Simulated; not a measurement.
# Ac2O3: band edges against volume, part 2 of 3

Aim: follow the gap, extrema and masses of Ac2O3 with volume.

DFT PBEsol, scalar-relativistic, plane waves, PAW.

So far, gap (eV): step 3 (curvature at the band edges) 3.42.

The database entry behind the starting cell is an old determination (1949), so it need not match the best structure at ambient conditions.

## (4) Another volume, V/V0 1.05

Only what the input leaves free is relaxed, among it some of the cell's degrees of freedom.

The next volume of the series.

The cell differs from the one that the last finished run ended in (a 4.080 → 4.147 Å, b 4.080 → 4.147 Å, c 6.300 → 6.403 Å).

The input, input.yaml:

```yaml
crystal:
  lattice:
    - [4.1468973427, 0.0, 0.0]
    - [-2.0734486713, 3.5913184457, 0.0]
    - [0.0, 0.0, 6.4032970479]
  atoms:
    - { symbol: Ac, position: [0.3333333333, 0.6666666667, 0.2459560905] }
    - { symbol: Ac, position: [0.6666666667, 0.3333333333, 0.7540439095] }
    - { symbol: O, position: [0.0, 0.0, 0.0] }
    - { symbol: O, position: [0.3333333333, 0.6666666667, 0.6436315944] }
    - { symbol: O, position: [0.6666666667, 0.3333333333, 0.3563684056] }
kpoints:
  mp_grid: { grid: [6, 6, 4] }
hamiltonian:
  xc: pbesol
scf:
  occupations: { method: gaussian, width: 0.02 }
output:
  forces: true
  stress: true
  eigenvalues: true
relax:
  adjacent_minimum: "off"
  f_tol: 0.001
  max_steps: 60
  cell: { stress_tol: 0.02, fix: [volume] }
```

Started as:

```sh
> dft run input.yaml --threads 4 --pin off --max-ram 9216MiB --backend cpu --events-out ev --progress --plain --runs-dir out
```

Numbers of over 12 decimals in the logs are rounded to 6 here.

What it wrote:

```text
[...]
Crystal: 5 atoms, lattice volume = 95.363 Å³
Basis set: ecut = 590 eV, 3103 PW (Γ), exchange–correlation on 80×80×120 points (8 copies of the dense FFT grid, shifted against one another)
Bands: 36, of which v1, the nominal top of the filled ones, is band 30 counted from 1 (29 counted from 0)
Symmetry: 12 space group operations
[...]
k-points: 24 of 144
[...]
cell:  # Å, volume = 95.3632 Å³
    - [4.118081, -2.8666726371023004e-11, 0]
    - [-2.059041, 3.566363, 0]
    - [0, 0, 6.493224]
  atoms:
    - { symbol: Ac, position: [0.333333, 0.666667, 0.250091] }
    - { symbol: Ac, position: [0.666667, 0.333333, 0.749909] }
    - { symbol: O, position: [0, 0, 0] }
    - { symbol: O, position: [0.333333, 0.666667, 0.641233] }
    - { symbol: O, position: [0.666667, 0.333333, 0.358767] }
[key lines of the parts left out:]
SCF converged after 7 iterations
Free energy (F): -33408.340916 eV
Fermi energy:    12.663112 eV
P = ⅓ Tr σ = -6.2018 GPa (-62.018 kbar)
```

It took 19 s on 4 threads of Arm Neoverse V1, shared host; peak memory 0.68 GiB; 73 s of CPU time.

The steps of the relaxation:

```csv
step,energy less that of the first step (eV),largest force component (eV/Å),pressure (GPa),volume (Å³)
1,0.0000,0.3719,-7.15,95.36
2,0.2272,2.1868,-2.53,95.36
3,-0.0140,0.0360,-6.37,95.36
4,-0.0146,0.0225,-6.20,95.36
5,-0.0147,0.0114,-6.20,95.36
6,-0.0147,0.0005,-6.20,95.36
7*,-0.0147,0.0005,-6.20,95.36
```

Relaxation steps marked * repeat the geometry before them on a plane-wave basis chosen anew for their cell, so energy and pressure can jump there. Relaxation step 2 was tried and not accepted.

The run keeps the 12 symmetry operations that it works with, so distortions that break them were not tested.

```csv
"conventional cell, symmetrised",before,after,change
a (Å),4.147,4.118,-0.7 %
b (Å),4.147,4.118,-0.7 %
c (Å),6.403,6.493,+1.4 %
volume (Å³/atom),19.07,19.07,+0.0 %
```

The atoms that moved most (Å, as changes of fractional coordinates times the final cell):

```csv
atom,dx,dy,dz,length
Ac2,0.000,0.000,-0.027,0.027
Ac1,0.000,0.000,0.027,0.027
O4,0.000,0.000,-0.016,0.016
O5,0.000,0.000,0.016,0.016
```

Final coordinates:

```cif
data_structure
_symmetry_space_group_name_H-M 'P 1'
_symmetry_Int_Tables_number 1
_cell_length_a 4.1181
_cell_length_b 4.1181
_cell_length_c 6.4932
_cell_angle_alpha 90.000
_cell_angle_beta 90.000
_cell_angle_gamma 120.000
_cell_volume 95.36
loop_
_atom_site_label
_atom_site_type_symbol
_atom_site_fract_x
_atom_site_fract_y
_atom_site_fract_z
_atom_site_occupancy
Ac1 Ac 0.33333 0.66667 0.25009 1
Ac2 Ac 0.66667 0.33333 0.74991 1
O3 O 0.00000 0.00000 0.00000 1
O4 O 0.33333 0.66667 0.64123 1
O5 O 0.66667 0.33333 0.35877 1
```

The relaxation ends with a largest force component of 5.0e-4 eV/Å.

## (5) Band mesh and path, V/V0 1.05

A mesh of 12×12×6 points at fixed density shows where the extrema lie and feeds the interpolation.

The input, input.yaml:

```yaml
crystal:
  lattice:
    - [4.1180814405, 0.0, 0.0]
    - [-2.0590407202, 3.5663631423, 0.0]
    - [0.0, 0.0, 6.4932235606]
  atoms:
    - { symbol: Ac, position: [0.3333333333, 0.6666666667, 0.2500914452] }
    - { symbol: Ac, position: [0.6666666667, 0.3333333333, 0.7499085548] }
    - { symbol: O, position: [0.0, 0.0, 0.0] }
    - { symbol: O, position: [0.3333333333, 0.6666666667, 0.6412332088] }
    - { symbol: O, position: [0.6666666667, 0.3333333333, 0.3587667912] }
kpoints:
  mp_grid: { grid: [6, 6, 4] }
  band_path:
    path:
      - [[0.0, 0.0, 0.0], [0.5, 0.0, 0.0], [0.33333333, 0.33333333, 0.0], [0.0, 0.0, 0.0], [0.0, 0.0, 0.5], [0.5, 0.0, 0.5], [0.33333333, 0.33333333, 0.5], [0.0, 0.0, 0.5]]
      - [[0.5, 0.0, 0.5], [0.5, 0.0, 0.0]]
      - [[0.33333333, 0.33333333, 0.5], [0.33333333, 0.33333333, 0.0]]
    npoints: 8
hamiltonian:
  xc: pbesol
scf:
  occupations: { method: gaussian, width: 0.01 }
  n_extra_bands: 11
output:
  eigenvalues: true
  boltztrap: { nscf_kmesh: [12, 12, 6] }
checkpoint:
  read: start.run
  write: ck
  compress: false
  write_wavefunctions: false
  write_every: 100000
```

What it wrote:

```text
[...]
Crystal: 5 atoms, lattice volume = 95.363 Å³
Basis set: ecut = 590 eV, 3091 PW (Γ)
Bands: 41, of which v1, the nominal top of the filled ones, is band 30 counted from 1 (29 counted from 0)
Symmetry: 12 space group operations
[...]
k-points: 24 of 144
[...]
SCF iter   2: F=-33408.340926 eV  HF=-33408.340926 eV  |F-HF|=1.46e-11  |Δ(HF+E_count)|=   1.71e-6  Δρ=3.21e-7  dr2=6.84e-11  ethr=1.00e-12  ⟨swp⟩=11.4  Hψ=4949  notcnv=0
SCF 1 converged in 2 iterations: F = -33408.340926 eV  dr2 = 6.84e-11
[...]
SCF converged after 2 iterations
Free energy (F): -33408.340926 eV
[...]
Internal energy: -33408.340926 eV  (E = F + TS)
E sigma→0 (E₀):  -33408.340926 eV
Fermi energy:    12.663091 eV
[...]
--- Band table (eV; the first three rows and the last of 24) ---
  k-point 0: bands = [... 26 lower, 9.3034, 10.6771, 10.6771, 10.8718, 14.2721, 16.1416, 16.1931, 16.1931, ... 7 higher]
  k-point 1: bands = [... 26 lower, 9.6258, 10.5139, 10.7265, 10.7265, 14.8654, 16.2944, 16.3510, 16.3510, ... 7 higher]
  k-point 2: bands = [... 26 lower, 9.8016, 10.1498, 10.7797, 10.7797, 15.7562, 16.2761, 16.5453, 16.5453, ... 7 higher]
  k-point 23: bands = [... 26 lower, 10.7217, 10.8319, 10.8319, 10.8364, 15.3120, 16.4184, 16.8154, 16.8154, ... 7 higher]
```

It took 13 s on 4 threads; peak memory 0.72 GiB; 50 s of CPU time.

The electronic bands at the labelled points (eV, zero at the Fermi level of the run; v1 is the highest filled band, c1 the lowest empty one):

```csv
point,v4,v3,v2,v1,c1,c2,c3,c4
Γ,-3.36,-1.99,-1.99,-1.79,1.61,3.48,3.53,3.53
halfway,-2.61,-2.42,-1.94,-1.84,2.66,3.30,3.58,4.12
M,-2.23,-2.15,-1.91,-1.88,2.17,3.84,3.96,4.64
halfway,-2.29,-2.15,-2.06,-1.85,2.25,3.46,3.83,4.87
K,-2.32,-2.32,-2.32,-1.64,2.21,3.53,3.53,5.00
halfway,-2.49,-2.32,-2.12,-1.79,2.65,3.30,3.59,4.46
Γ,-3.36,-1.99,-1.99,-1.79,1.61,3.48,3.53,3.53
halfway,-3.04,-2.15,-1.94,-1.94,2.20,3.63,3.69,3.69
A,-2.86,-2.51,-1.88,-1.88,3.09,3.61,3.88,3.88
halfway,-2.81,-2.06,-1.95,-1.74,2.99,3.46,4.41,4.51
L,-2.50,-2.19,-1.90,-1.61,3.08,3.12,4.80,5.01
halfway,-2.37,-2.03,-1.75,-1.65,2.87,3.31,4.52,4.58
H,-1.94,-1.83,-1.83,-1.83,2.65,3.75,4.15,4.15
halfway,-2.61,-2.12,-1.88,-1.70,3.06,3.48,4.14,4.77
A,-2.86,-2.51,-1.88,-1.88,3.09,3.61,3.88,3.88
jump to L,-2.50,-2.19,-1.90,-1.61,3.08,3.12,4.80,5.01
halfway,-2.37,-2.13,-1.89,-1.79,2.48,3.54,4.49,4.91
M,-2.23,-2.15,-1.91,-1.88,2.17,3.84,3.96,4.64
jump to H,-1.94,-1.83,-1.83,-1.83,2.65,3.75,4.15,4.15
halfway,-2.16,-2.02,-2.02,-1.70,2.39,3.85,3.85,4.30
K,-2.32,-2.32,-2.32,-1.64,2.21,3.53,3.53,5.00
```

On this path the gap is indirect, 3.20 eV, with the valence top between H and A and the conduction bottom at Γ. The least direct gap is 3.40 eV.

## (6) Curvature at the band edges, V/V0 1.05

input.yaml, the sections that differ from step 5:

```yaml
kpoints:
  mp_grid: { grid: [6, 6, 4] }
output:
  eigenvalues: true
  eigenstates:
    kpoints:
      - [0.0, 0.0, 0.0]
      - [0.005243304, -0.002621652, 0.0]
      - [0.0, 0.004540835, 0.0]
      - [0.0, 0.0, 0.008267429]
      - [0.003707576, 0.001357067, 0.0]
      - [0.003707576, -0.005064643, 0.0]
      - [0.003707576, -0.001853788, 0.005845955]
      - [0.003707576, -0.001853788, -0.005845955]
      [... 257 more points cut here ...]
# crystal, hamiltonian, scf, checkpoint: as in step 5
```

What it wrote:

```text
[...]
Crystal: 5 atoms, lattice volume = 95.363 Å³
Basis set: ecut = 590 eV, 3091 PW (Γ)
Bands: 41, of which v1, the nominal top of the filled ones, is band 30 counted from 1 (29 counted from 0)
Symmetry: 12 space group operations
[...]
k-points: 24 of 144
[...]
--- Band table (eV; the first three rows and the last of 24) ---
  k-point 0: bands = [... 26 lower, 9.3034, 10.6771, 10.6771, 10.8718, 14.2721, 16.1416, 16.1931, 16.1931, ... 7 higher]
  k-point 1: bands = [... 26 lower, 9.6258, 10.5139, 10.7265, 10.7265, 14.8654, 16.2944, 16.3510, 16.3510, ... 7 higher]
  k-point 2: bands = [... 26 lower, 9.8016, 10.1498, 10.7797, 10.7797, 15.7562, 16.2761, 16.5453, 16.5453, ... 7 higher]
  k-point 23: bands = [... 26 lower, 10.7217, 10.8319, 10.8319, 10.8364, 15.3120, 16.4184, 16.8154, 16.8154, ... 7 higher]
[key lines of the parts left out:]
SCF converged after 2 iterations
Free energy (F): -33408.340926 eV
Fermi energy:    12.663091 eV
```

Wall time 24 s (4 threads); peak memory 1.2 GiB.

At V/V0 = 1.05 the gap is 3.20 eV, from k = (0.25, 0.25, -0.5) to Γ, against 3.42 eV (k = (0.26, 0.26, -0.5) to Γ) at 1.

## (7) Another volume, V/V0 1.025

The next volume of the series.

The cell differs from the one that the last finished run ended in (c 6.493 → 6.352 Å; other edges change by under 0.2 %).

The input, input.yaml:

```yaml
crystal:
  lattice:
    - [4.1137207427, 0.0, 0.0]
    - [-2.0568603713, 3.5625866672, 0.0]
    - [0.0, 0.0, 6.3520684769]
  atoms:
    - { symbol: Ac, position: [0.3333333333, 0.6666666667, 0.2459560905] }
    - { symbol: Ac, position: [0.6666666667, 0.3333333333, 0.7540439095] }
    - { symbol: O, position: [0.0, 0.0, 0.0] }
    - { symbol: O, position: [0.3333333333, 0.6666666667, 0.6436315944] }
    - { symbol: O, position: [0.6666666667, 0.3333333333, 0.3563684056] }
kpoints:
  mp_grid: { grid: [6, 6, 4] }
hamiltonian:
  xc: pbesol
scf:
  occupations: { method: gaussian, width: 0.02 }
output:
  forces: true
  stress: true
  eigenvalues: true
relax:
  adjacent_minimum: "off"
  f_tol: 0.001
  max_steps: 60
  cell: { stress_tol: 0.02, fix: [volume] }
```

What it wrote:

```text
[...]
Crystal: 5 atoms, lattice volume = 93.093 Å³
Basis set: ecut = 590 eV, 2995 PW (Γ), exchange–correlation on 80×80×120 points (8 copies of the dense FFT grid, shifted against one another)
Bands: 36, of which v1, the nominal top of the filled ones, is band 30 counted from 1 (29 counted from 0)
Symmetry: 12 space group operations
[...]
k-points: 24 of 144
[...]
cell:  # Å, volume = 93.0927 Å³
    - [4.097739, -2.875537776844066e-11, 0]
    - [-2.048869, 3.548746, 0]
    - [0, 0, 6.401713]
  atoms:
    - { symbol: Ac, position: [0.333333, 0.666667, 0.248110] }
    - { symbol: Ac, position: [0.666667, 0.333333, 0.751890] }
    - { symbol: O, position: [0, 0, 0] }
    - { symbol: O, position: [0.333333, 0.666667, 0.642306] }
    - { symbol: O, position: [0.666667, 0.333333, 0.357694] }
[key lines of the parts left out:]
SCF converged after 7 iterations
Free energy (F): -33408.414925 eV
Fermi energy:    13.086657 eV
P = ⅓ Tr σ = -4.2026 GPa (-42.026 kbar)
```

It took 19 s on 4 threads; peak memory 0.66 GiB.

The steps of the relaxation:

```csv
step,energy less that of the first step (eV),largest force component (eV/Å),pressure (GPa),volume (Å³)
1,0.0000,0.1951,-4.74,93.09
2,0.0507,1.0447,-2.51,93.09
3,-0.0040,0.0107,-4.27,93.09
4,-0.0041,0.0136,-4.21,93.09
5,-0.0041,0.0036,-4.20,93.09
6,-0.0041,0.0001,-4.20,93.09
7*,-0.0041,0.0001,-4.20,93.09
```

Relaxation steps marked * repeat the geometry before them on a plane-wave basis chosen anew for their cell, so energy and pressure can jump there. Relaxation step 2 was tried and not accepted.

Forces are held to the 12 operations that the run works with; a distortion that breaks them can't arise in this run.

```csv
"conventional cell, symmetrised",before,after,change
a (Å),4.114,4.098,-0.4 %
b (Å),4.114,4.098,-0.4 %
c (Å),6.352,6.402,+0.8 %
volume (Å³/atom),18.62,18.62,-0.0 %
```

The atoms that moved most (Å, as changes of fractional coordinates times the final cell):

```csv
atom,dx,dy,dz,length
Ac1,0.000,0.000,0.014,0.014
Ac2,0.000,0.000,-0.014,0.014
O5,0.000,0.000,0.008,0.008
O4,0.000,0.000,-0.008,0.008
```

Final coordinates:

```xyz
5
Lattice="4.0977 0.0000 0.0000 -2.0489 3.5487 0.0000 0.0000 0.0000 6.4017" Properties=species:S:1:pos:R:3 pbc="T T T"
Ac    0.0000    2.3658    1.5883
Ac    2.0489    1.1829    4.8134
O     0.0000    0.0000    0.0000
O     0.0000    2.3658    4.1119
O     2.0489    1.1829    2.2899
```

The relaxation ends with a largest force component of 9.8e-5 eV/Å.

## (8) Bands over the whole zone, V/V0 1.025

The input, input.yaml:

```yaml
crystal:
  lattice:
    - [4.0977388726, 0.0, 0.0]
    - [-2.0488694363, 3.5487459617, 0.0]
    - [0.0, 0.0, 6.4017133688]
  atoms:
    - { symbol: Ac, position: [0.3333333333, 0.6666666667, 0.2481101516] }
    - { symbol: Ac, position: [0.6666666667, 0.3333333333, 0.7518898484] }
    - { symbol: O, position: [0.0, 0.0, 0.0] }
    - { symbol: O, position: [0.3333333333, 0.6666666667, 0.6423062838] }
    - { symbol: O, position: [0.6666666667, 0.3333333333, 0.3576937162] }
kpoints:
  mp_grid: { grid: [6, 6, 4] }
  band_path:
    path:
      - [[0.0, 0.0, 0.0], [0.5, 0.0, 0.0], [0.33333333, 0.33333333, 0.0], [0.0, 0.0, 0.0], [0.0, 0.0, 0.5], [0.5, 0.0, 0.5], [0.33333333, 0.33333333, 0.5], [0.0, 0.0, 0.5]]
      - [[0.5, 0.0, 0.5], [0.5, 0.0, 0.0]]
      - [[0.33333333, 0.33333333, 0.5], [0.33333333, 0.33333333, 0.0]]
    npoints: 8
hamiltonian:
  xc: pbesol
scf:
  occupations: { method: gaussian, width: 0.01 }
  n_extra_bands: 11
output:
  eigenvalues: true
  boltztrap: { nscf_kmesh: [12, 12, 6] }
checkpoint:
  read: start.run
  write: ck
  compress: false
  write_wavefunctions: false
  write_every: 100000
```

What it wrote:

```text
[...]
Crystal: 5 atoms, lattice volume = 93.093 Å³
Basis set: ecut = 590 eV, 3007 PW (Γ)
Bands: 41, of which v1, the nominal top of the filled ones, is band 30 counted from 1 (29 counted from 0)
Symmetry: 12 space group operations
[...]
k-points: 24 of 144
[...]
--- Band table (eV; the first three rows and the last of 24) ---
  k-point 0: bands = [... 26 lower, 9.6086, 10.9896, 10.9896, 11.2024, 14.7532, 16.5165, 16.5165, 16.6205, ... 7 higher]
  k-point 1: bands = [... 26 lower, 9.9680, 10.8337, 11.0458, 11.0458, 15.3506, 16.6775, 16.6775, 16.7877, ... 7 higher]
  k-point 2: bands = [... 26 lower, 10.1347, 10.4614, 11.1066, 11.1066, 16.2235, 16.8039, 16.8727, 16.8727, ... 7 higher]
  k-point 23: bands = [... 26 lower, 11.0815, 11.1824, 11.1824, 11.2116, 15.7252, 16.8044, 17.2369, 17.2369, ... 7 higher]
[key lines of the parts left out:]
SCF converged after 2 iterations
Free energy (F): -33408.414934 eV
Fermi energy:    13.086573 eV
```

It took 13 s on 4 threads; peak memory 0.71 GiB; 50 s of CPU time.

Electronic bands along the path, in eV, zero at the Fermi level of the run; v1 is the highest filled band, c1 the lowest empty one:

```csv
point,v4,v3,v2,v1,c1,c2,c3,c4
Γ,-3.48,-2.10,-2.10,-1.88,1.67,3.43,3.43,3.53
halfway,-2.72,-2.51,-2.02,-1.92,2.64,3.36,3.54,4.04
M,-2.29,-2.22,-1.98,-1.95,2.12,3.81,3.95,4.73
halfway,-2.36,-2.23,-2.13,-1.90,2.20,3.42,3.81,4.96
K,-2.42,-2.41,-2.41,-1.68,2.17,3.48,3.48,5.09
halfway,-2.56,-2.41,-2.21,-1.87,2.62,3.23,3.66,4.42
Γ,-3.48,-2.10,-2.10,-1.88,1.67,3.43,3.43,3.53
halfway,-3.12,-2.25,-2.04,-2.04,2.26,3.59,3.59,3.70
A,-2.95,-2.62,-1.98,-1.98,3.14,3.72,3.79,3.79
halfway,-2.89,-2.15,-2.04,-1.82,2.97,3.50,4.33,4.57
L,-2.57,-2.28,-1.96,-1.67,3.06,3.12,4.90,5.04
halfway,-2.47,-2.10,-1.80,-1.72,2.87,3.29,4.54,4.59
H,-2.00,-1.90,-1.90,-1.88,2.64,3.72,4.15,4.15
halfway,-2.69,-2.22,-1.97,-1.78,3.04,3.49,4.14,4.73
A,-2.95,-2.62,-1.98,-1.98,3.14,3.72,3.79,3.79
jump to L,-2.57,-2.28,-1.96,-1.67,3.06,3.12,4.90,5.04
halfway,-2.45,-2.22,-1.96,-1.85,2.45,3.53,4.53,4.97
M,-2.29,-2.22,-1.98,-1.95,2.12,3.81,3.95,4.73
jump to H,-2.00,-1.90,-1.90,-1.88,2.64,3.72,4.15,4.15
halfway,-2.24,-2.09,-2.09,-1.74,2.35,3.82,3.82,4.31
K,-2.42,-2.41,-2.41,-1.68,2.17,3.48,3.48,5.09
```

On this path the gap is indirect, 3.31 eV, with the valence top between H and A and the conduction bottom at Γ. The least direct gap is 3.55 eV.

## (9) Curvature at the band edges, V/V0 1.025

input.yaml, the sections that differ from step 8:

```yaml
kpoints:
  mp_grid: { grid: [6, 6, 4] }
output:
  eigenvalues: true
  eigenstates:
    kpoints:
      - [0.0, 0.0, 0.0]
      - [0.005217403, -0.002608702, 0.0]
      - [0.0, 0.004518404, 0.0]
      - [0.0, 0.0, 0.008150915]
      - [0.003689261, 0.001350363, 0.0]
      - [0.003689261, -0.005039624, 0.0]
      - [0.003689261, -0.001844631, 0.005763567]
      - [0.003689261, -0.001844631, -0.005763567]
      [... 257 more points cut here ...]
# crystal, hamiltonian, scf, checkpoint: as in step 8
```

What it wrote:

```text
[...]
Crystal: 5 atoms, lattice volume = 93.093 Å³
Basis set: ecut = 590 eV, 3007 PW (Γ)
Bands: 41, of which v1, the nominal top of the filled ones, is band 30 counted from 1 (29 counted from 0)
Symmetry: 12 space group operations
[...]
k-points: 24 of 144
[...]
--- Band table (eV; the first three rows and the last of 24) ---
  k-point 0: bands = [... 26 lower, 9.6086, 10.9896, 10.9896, 11.2024, 14.7532, 16.5165, 16.5165, 16.6205, ... 7 higher]
  k-point 1: bands = [... 26 lower, 9.9680, 10.8337, 11.0458, 11.0458, 15.3506, 16.6775, 16.6775, 16.7877, ... 7 higher]
  k-point 2: bands = [... 26 lower, 10.1347, 10.4614, 11.1066, 11.1066, 16.2235, 16.8039, 16.8727, 16.8727, ... 7 higher]
  k-point 23: bands = [... 26 lower, 11.0815, 11.1824, 11.1824, 11.2116, 15.7252, 16.8044, 17.2369, 17.2369, ... 7 higher]
[key lines of the parts left out:]
SCF converged after 2 iterations
Free energy (F): -33408.414934 eV
Fermi energy:    13.086573 eV
```

Elapsed: 23 s, on 4 threads; peak memory 1.1 GiB.

Principal masses from central differences at 0.008 and 0.03 1/Å; none where several bands meet, where no mass tensor could be fitted or where the gap at the point is too small for a parabola. Band extrema:

```csv
band,point,k1,k2,k3,valleys in the zone,degeneracy,E - E_VBM (eV),direct gap there (eV),m1 (m_e),m2 (m_e),m3 (m_e),DOS mass of one valley (m_e),conductivity mass (m_e),non-parabolicity (1/eV)
conduction,Γ,0,0,0,1,1,3.311,3.551,0.292,0.292,0.318,0.3,0.3,-
conduction,M,0,-0.5,0,3,1,3.759,4.065,0.501,1.66,1.92,1.17,0.962,-
conduction,K,0.3333,0.3333,0,2,1,3.809,3.845,1.14,1.38,1.38,1.3,1.29,-
valence,"(0.25,0.25,-0.5)",0.2533,0.2533,-0.5,6,1,0,4.507,1.01,1.14,4.14,1.68,1.42,-
valence,L,0,-0.5,-0.5,3,1,-0.0233,4.731,1.02,2.24,5.4,2.31,1.87,-
```

At V/V0 = 1.025 the gap is 3.31 eV, from k = (0.25, 0.25, -0.5) to Γ, against 3.20 eV (k = (0.25, 0.25, -0.5) to Γ) at 1.05.

(Continued in part 3 of 3.)

[Launcher and loader lines and one remark on files are left out of these logs.]

[Logs are printed without paths, hosts, clocks, repeated set-up lines and the standing remarks that a program may print on its own settings, such as how far it seeks lower states.]

[Hosts, paths, dates, database ids (printed as entryN), source tags and the programs' standing remarks are cut or masked in the printed files.]
